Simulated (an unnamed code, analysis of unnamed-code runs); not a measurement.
**Migration in Be2C (Fm-3m): V_Be hop (3.1 Å), charge 0**

Aim: the barrier of one jump in Be2C (Fm-3m) at charge 0: V_Be hop (3.1 Å). The model is a cell of 48 host atoms with 1 Be taken out; Be is the atom that moves.

Calculated with the unnamed code; plane-wave PAW DFT, PBE; nudged elastic band between two relaxed defect structures.

This is a report of a sequence of runs, with most program output left out.

### Step 1. Starting point

The cell holds 47 atoms: 31 Be and 16 C. Cell: a = 7.497 Å, b = 7.497 Å, c = 7.497 Å, α = 109.5°, β = 109.5°, γ = 109.5°. It derives from Be2C (space group Fm-3m). Nearest the centre at fractional (0.125, 0.375, 0.250): C38 at 1.08 Å, Be2 at 1.53 Å, Be21 at 1.53 Å, Be18 at 1.53 Å, C45 at 2.42 Å, C37 at 2.42 Å, C34 at 2.42 Å, C32 at 2.42 Å.

The cell's shortest repeat is 7.5 Å.

### Step 2. Relaxation of the start point, charge 0

The ends come first: from an unrelaxed start the top is counted from too high an energy, and the barrier comes out too low. Small random displacements break the symmetry of the ideal sites, so that the defect can distort if it gains by it. A width of 0.01 eV lets levels that lie close at the Fermi energy share an electron.

A first try with fixed occupations did not converge, so this run has a small smearing.

q0.start_smeared/input.yaml

```yaml
crystal:
  lattice:
    - [-4.32839412, 4.32839412, 4.32839412]
    - [4.32839412, -4.32839412, 4.32839412]
    - [4.32839412, 4.32839412, -4.32839412]
  atoms:
    - { symbol: Be, position: [0.0, 0.0, 0.25] }
    - { symbol: Be, position: [0.0, 0.25, 0.0] }
    - { symbol: Be, position: [0.0, 0.5, 0.75] }
    - { symbol: Be, position: [0.0, 0.75, 0.5] }
    - { symbol: Be, position: [0.25, 0.0, 0.0] }
    - { symbol: Be, position: [0.25, 0.25, 0.75] }
    - { symbol: Be, position: [0.25, 0.75, 0.25] }
    - { symbol: Be, position: [0.5, 0.0, 0.75] }
[... 35 atom lines left out ...]
    - { symbol: C, position: [0.75, 0.0, 0.25] }
    - { symbol: C, position: [0.75, 0.25, 0.0] }
    - { symbol: C, position: [0.75, 0.5, 0.75] }
    - { symbol: C, position: [0.75, 0.75, 0.5] }
basis:
  ecutwfc: 420
  xc_grid: 2
hamiltonian:
  xc: pbe
kpoints:
  mp_grid: { grid: [1, 1, 1] }
scf:
  occupations: { method: fermi_dirac, width: 0.01 }
  max_iter: 80
output:
  forces: true
relax:
  f_tol: 0.015
  max_steps: 70
  random_displacement: { amplitude: 0.03, seed: 2432 }
```

Command:

```sh
dft run input.yaml --threads 4 --pin off --max-ram 7536MiB --backend cpu --events-out ev --progress --plain --runs-dir out
```

Run time: 7.6 s. Hardware: 4 threads of Arm Neoverse V1, shared host; peak memory 0.44 GiB.

The steps of the relaxation:

```
step  energy less that of the first step (eV)  largest force component (eV/Å)
   1                                   0.0000                          1.7377
   2                                  -1.0128                          0.8913
   3                                  -1.1451                          0.6832
   4                                  -1.4188                          0.1466
   5                                  -1.4370                          0.0385
   6                                  -1.4384                          0.0282
   7                                  -1.4387                          0.0105
```

The atoms that moved most (Å, from the sites as typed, ahead of the random displacement, the mean shift of all atoms taken out):

```
atom      dx      dy      dz  length
Be18   0.014   0.199   0.014   0.200
Be17   0.014   0.014   0.198   0.199
Be21   0.198   0.014   0.014   0.199
Be23  -0.115   0.012   0.012   0.116
Be27   0.012   0.012  -0.115   0.116
Be26   0.012  -0.114   0.012   0.115
 C38  -0.062  -0.061   0.057   0.104
 C34   0.057  -0.061  -0.062   0.104
```

Neighbours of Be2 at the end:

```
atom  distance (Å)
 C38         1.833
 C33         1.874
 C45         1.879
 C32         1.879
Be29         2.146
Be16         2.146
Be28         2.147
Be22         2.178
Be21         2.192
Be18         2.192
```

Read from the output:

| Item | Value |
| --- | --- |
| free energy | -6896.8838 eV |
| largest move from the ideal geometry of this structure, a common shift of the far atoms taken out | 0.2042 Å |

The relaxation gained 1.439 eV and ended with a largest force component of 0.010 eV/Å.

### Step 3. Relaxation of the end point, charge 0

The end point is relaxed in the same cell and settings, so that the two energies compare.

q0.end/input.yaml

```yaml
crystal:
  lattice:
    - [-4.32839412, 4.32839412, 4.32839412]
    - [4.32839412, -4.32839412, 4.32839412]
    - [4.32839412, 4.32839412, -4.32839412]
  atoms:
    - { symbol: Be, position: [0.0, 0.0, 0.25] }
    - { symbol: Be, position: [0.25, 0.5, 0.5] }
[... 7 atom lines left out ...]
    - { symbol: Be, position: [0.5, 0.5, 0.25] }
[... 7 atom lines left out ...]
    - { symbol: Be, position: [0.0, 0.5, 0.25] }
[... 2 atom lines left out ...]
    - { symbol: Be, position: [0.25, 0.25, 0.25] }
    - { symbol: Be, position: [0.25, 0.5, 0.0] }
[... 4 atom lines left out ...]
    - { symbol: Be, position: [0.5, 0.75, 0.5] }
    - { symbol: Be, position: [0.75, 0.0, 0.0] }
[... 3 atom lines left out ...]
    - { symbol: C, position: [0.0, 0.0, 0.0] }
[... 1 atom line left out ...]
    - { symbol: C, position: [0.0, 0.5, 0.5] }
[... 2 atom lines left out ...]
    - { symbol: C, position: [0.25, 0.25, 0.5] }
    - { symbol: C, position: [0.25, 0.5, 0.25] }
[... 6 atom lines left out ...]
    - { symbol: C, position: [0.75, 0.25, 0.0] }
[... 1 atom line left out ...]
    - { symbol: C, position: [0.75, 0.75, 0.5] }
basis:
  ecutwfc: 420
  xc_grid: 2
hamiltonian:
  xc: pbe
kpoints:
  mp_grid: { grid: [1, 1, 1] }
scf:
  occupations: { method: fermi_dirac, width: 0.01 }
  max_iter: 80
output:
  forces: true
relax:
  f_tol: 0.015
  max_steps: 70
  random_displacement: { amplitude: 0.03, seed: 2432 }
```

Wall time 7.5 s (4 threads); peak memory 0.44 GiB; 26 s of CPU time.

The steps of the relaxation:

```
step  energy less that of the first step (eV)  largest force component (eV/Å)
   1                                   0.0000                          1.9078
   2                                  -1.1542                          1.0274
   3                                  -1.4213                          0.5832
   4                                  -1.5980                          0.1816
   5                                  -1.6214                          0.0872
   6                                  -1.6246                          0.0337
   7                                  -1.6250                          0.0128
```

The atoms that moved most (Å, from the sites as typed, ahead of the random displacement, the mean shift of all atoms taken out):

```
atom      dx      dy      dz  length
Be29   0.014   0.199   0.014   0.200
Be16   0.197   0.014   0.014   0.198
Be28   0.014   0.014   0.197   0.198
Be22   0.012   0.012  -0.115   0.116
Be18  -0.115   0.012   0.012   0.116
Be21   0.012  -0.113   0.012   0.115
 C33  -0.062  -0.061   0.057   0.104
 C45   0.057  -0.062  -0.062   0.104
```

Neighbours of Be2 at the end:

```
atom  distance (Å)
 C38         1.804
 C34         1.878
 C37         1.879
 C43         1.906
Be18         2.128
Be21         2.128
Be17         2.148
Be27         2.186
Be23         2.204
Be26         2.204
```

This step gave:

* free energy: -6896.8837 eV
* largest move from the ideal geometry of this structure, a common shift of the far atoms taken out: 0.1971 Å

The relaxation gained 1.625 eV and ended with a largest force component of 0.013 eV/Å. The end lies within 1 meV of the start.

### Step 4. Nudged elastic band, charge 0

3 movable images are laid between the ends on straight lines. Each image feels the true force across the path and a spring force along it. The highest image is set to climb to the top of the path.

This step: plane-wave PAW DFT, PBE; nudged elastic band between two relaxed defect structures.

q0.neb/input.yaml

```yaml
crystal:
  lattice:
    - [-4.32839412, 4.32839412, 4.32839412]
    - [4.32839412, -4.32839412, 4.32839412]
    - [4.32839412, 4.32839412, -4.32839412]
  atoms:
    - { symbol: Be, position: [0.00156694, -0.00141179, 0.25144717] }
    - { symbol: Be, position: [0.00149344, 0.25115832, -0.00123774] }
    - { symbol: Be, position: [-0.00646426, 0.49577951, 0.74131915] }
    - { symbol: Be, position: [-0.00657448, 0.74100098, 0.49595396] }
    - { symbol: Be, position: [0.24663263, -0.00404343, -0.00377335] }
    - { symbol: Be, position: [0.24610323, 0.24316945, 0.74125188] }
    - { symbol: Be, position: [0.24606022, 0.741024, 0.24332492] }
    - { symbol: Be, position: [0.49879625, -0.00645015, 0.74868206] }
    - { symbol: Be, position: [0.4913211, 0.24314113, 0.49598313] }
    - { symbol: Be, position: [0.49146064, 0.49579021, 0.2434399] }
    - { symbol: Be, position: [0.49872992, 0.74843868, -0.00621465] }
    - { symbol: Be, position: [0.74630403, -0.00405107, 0.49654646] }
    - { symbol: Be, position: [0.74888012, 0.25120422, 0.25140677] }
    - { symbol: Be, position: [0.74640087, 0.49624368, -0.0036805] }
    - { symbol: Be, position: [0.74389415, 0.74845183, 0.74863885] }
    - { symbol: Be, position: [0.00255794, 0.00272223, 0.75248741] }
    - { symbol: Be, position: [0.02442173, 0.27406988, 0.50301484] }
    - { symbol: Be, position: [0.02447856, 0.50280212, 0.27439355] }
    - { symbol: Be, position: [0.00258362, 0.75234044, 0.00300148] }
    - { symbol: Be, position: [0.25313649, -0.00124498, 0.50303031] }
    - { symbol: Be, position: [0.25311676, 0.27405028, 0.27430866] }
    - { symbol: Be, position: [0.2531491, 0.50279028, -0.00109186] }
    - { symbol: Be, position: [0.25267507, 0.73771507, 0.73794607] }
    - { symbol: Be, position: [0.50258226, 0.00275497, 0.25247571] }
    - { symbol: Be, position: [0.50263323, 0.25225802, 0.00297164] }
    - { symbol: Be, position: [0.48819589, 0.50238349, 0.73811086] }
    - { symbol: Be, position: [0.48805904, 0.73771795, 0.50257844] }
    - { symbol: Be, position: [0.75825198, 0.00793933, 0.00813881] }
    - { symbol: Be, position: [0.7530712, 0.2522297, 0.75251745] }
    - { symbol: Be, position: [0.74901844, 0.50278195, 0.50301134] }
    - { symbol: Be, position: [0.75309878, 0.75231142, 0.25247783] }
    - { symbol: C, position: [0.00076646, 0.0011961, 0.00146042] }
    - { symbol: C, position: [0.00154853, 0.25122011, 0.74878574] }
    - { symbol: C, position: [-0.01426471, 0.49908286, 0.49933101] }
    - { symbol: C, position: [0.00160526, 0.74853558, 0.25150239] }
    - { symbol: C, position: [0.24893119, -0.00415392, 0.74860082] }
    - { symbol: C, position: [0.24941322, 0.23545514, 0.4993087] }
    - { symbol: C, position: [0.24945969, 0.49909618, 0.23564029] }
    - { symbol: C, position: [0.24893786, 0.74839118, -0.00393475] }
    - { symbol: C, position: [0.49871297, -0.00413227, 0.49884055] }
    - { symbol: C, position: [0.49888857, 0.25123673, 0.25145663] }
    - { symbol: C, position: [0.49871069, 0.49859042, -0.00397599] }
    - { symbol: C, position: [0.51343291, 0.7630955, 0.76332057] }
    - { symbol: C, position: [0.75155814, 0.0011962, 0.25064554] }
    - { symbol: C, position: [0.75155744, 0.25043931, 0.00146116] }
    - { symbol: C, position: [0.74615001, 0.49861354, 0.7486064] }
    - { symbol: C, position: [0.74616896, 0.7483881, 0.49881212] }
basis:
  ecutwfc: 420
  xc_grid: 2
hamiltonian:
  xc: pbe
kpoints:
  mp_grid: { grid: [1, 1, 1] }
scf:
  occupations: { method: fermi_dirac, width: 0.01 }
  max_iter: 80
output:
  forces: true
neb:
  images: 3
  f_tol: 0.03
  climbing: true
  initial_path: linear
  max_iterations: 45
  order_check: false
  final_atoms:
    - { symbol: Be, position: [-0.00555119, -0.00834497, 0.23798045] }
    - { symbol: Be, position: [0.24707198, 0.49689665, 0.49056455] }
[... 4 atom lines left out ...]
    - { symbol: Be, position: [0.24715766, 0.74206403, 0.2454432] }
[... 9 atom lines left out ...]
    - { symbol: Be, position: [0.00155677, 0.2512734, 0.49570774] }
    - { symbol: Be, position: [0.00110632, 0.48622827, 0.23474553] }
[... 2 atom lines left out ...]
    - { symbol: Be, position: [0.23664668, 0.25087236, 0.2348976] }
[... 5 atom lines left out ...]
    - { symbol: Be, position: [0.50663145, 0.7563534, 0.50489067] }
    - { symbol: Be, position: [0.77274078, 0.02245128, -0.00022652] }
[... 3 atom lines left out ...]
    - { symbol: C, position: [-0.00219567, -0.01608059, -0.00391872] }
[... 1 atom line left out ...]
    - { symbol: C, position: [-0.00266868, 0.49688327, 0.4928266] }
[... 2 atom lines left out ...]
    - { symbol: C, position: [0.24714856, 0.24706083, 0.49279398] }
    - { symbol: C, position: [0.26192633, 0.51163898, 0.26022636] }
[... 6 atom lines left out ...]
    - { symbol: C, position: [0.73410485, 0.24755559, -0.00390434] }
[... 1 atom line left out ...]
    - { symbol: C, position: [0.74913452, 0.74964958, 0.49817272] }
```

It took 57 s on 4 threads; peak memory 0.85 GiB; 2.8 min of CPU time.

Images along the path:

```
image  path (Å)  energy (eV)      Be2: x, y, z (Å)
    0     0.000       0.0000  1.075, -1.086, 1.099
    1     0.935       1.5122  1.566, -0.595, 0.705
    2     1.870       2.8746  2.156, -0.006, 0.400
    3     2.766       1.6078   2.721, 0.559, 0.685
    4     3.661       0.0000   3.205, 1.042, 1.097
```

This step gave:

| Property | Result |
| --- | --- |
| free energy | -6894.0092 eV |
| barrier forward | 2.875 eV |
| barrier backward | 2.875 eV |
| end less start | 3.90e-5 eV |
| hop length | 3.010 Å |

Track of the atom that was set to move:

```
image  x (Å)   y (Å)  z (Å)  nearest neighbour  distance (Å)
    0  1.075  -1.086  1.099                  C         1.833
    1  1.566  -0.595  0.705                  C         1.706
    2  2.156  -0.006    0.4                  C         1.788
    3  2.721   0.559  0.685                  C         1.707
    4  3.205   1.042  1.097                  C         1.804
```

The band met its tolerance of 0.03 eV/Å after 13 iterations, with image 2 on top (the start counts as 0). Be2, which moves farthest between the ends, has 4 C at 1.83 to 1.88 Å nearest at the start and 1 C at 1.79 Å and 2 Be at 1.84 Å at the top.

[end of part 1 of 2]

[Logs are printed without paths, hosts, clocks, repeated set-up lines and the standing remarks that a program may print on its own settings, such as how far it seeks lower states.]

[Hosts, paths, dates, database ids (printed as entryN), source tags and the programs' standing remarks are cut or masked in the printed files.]
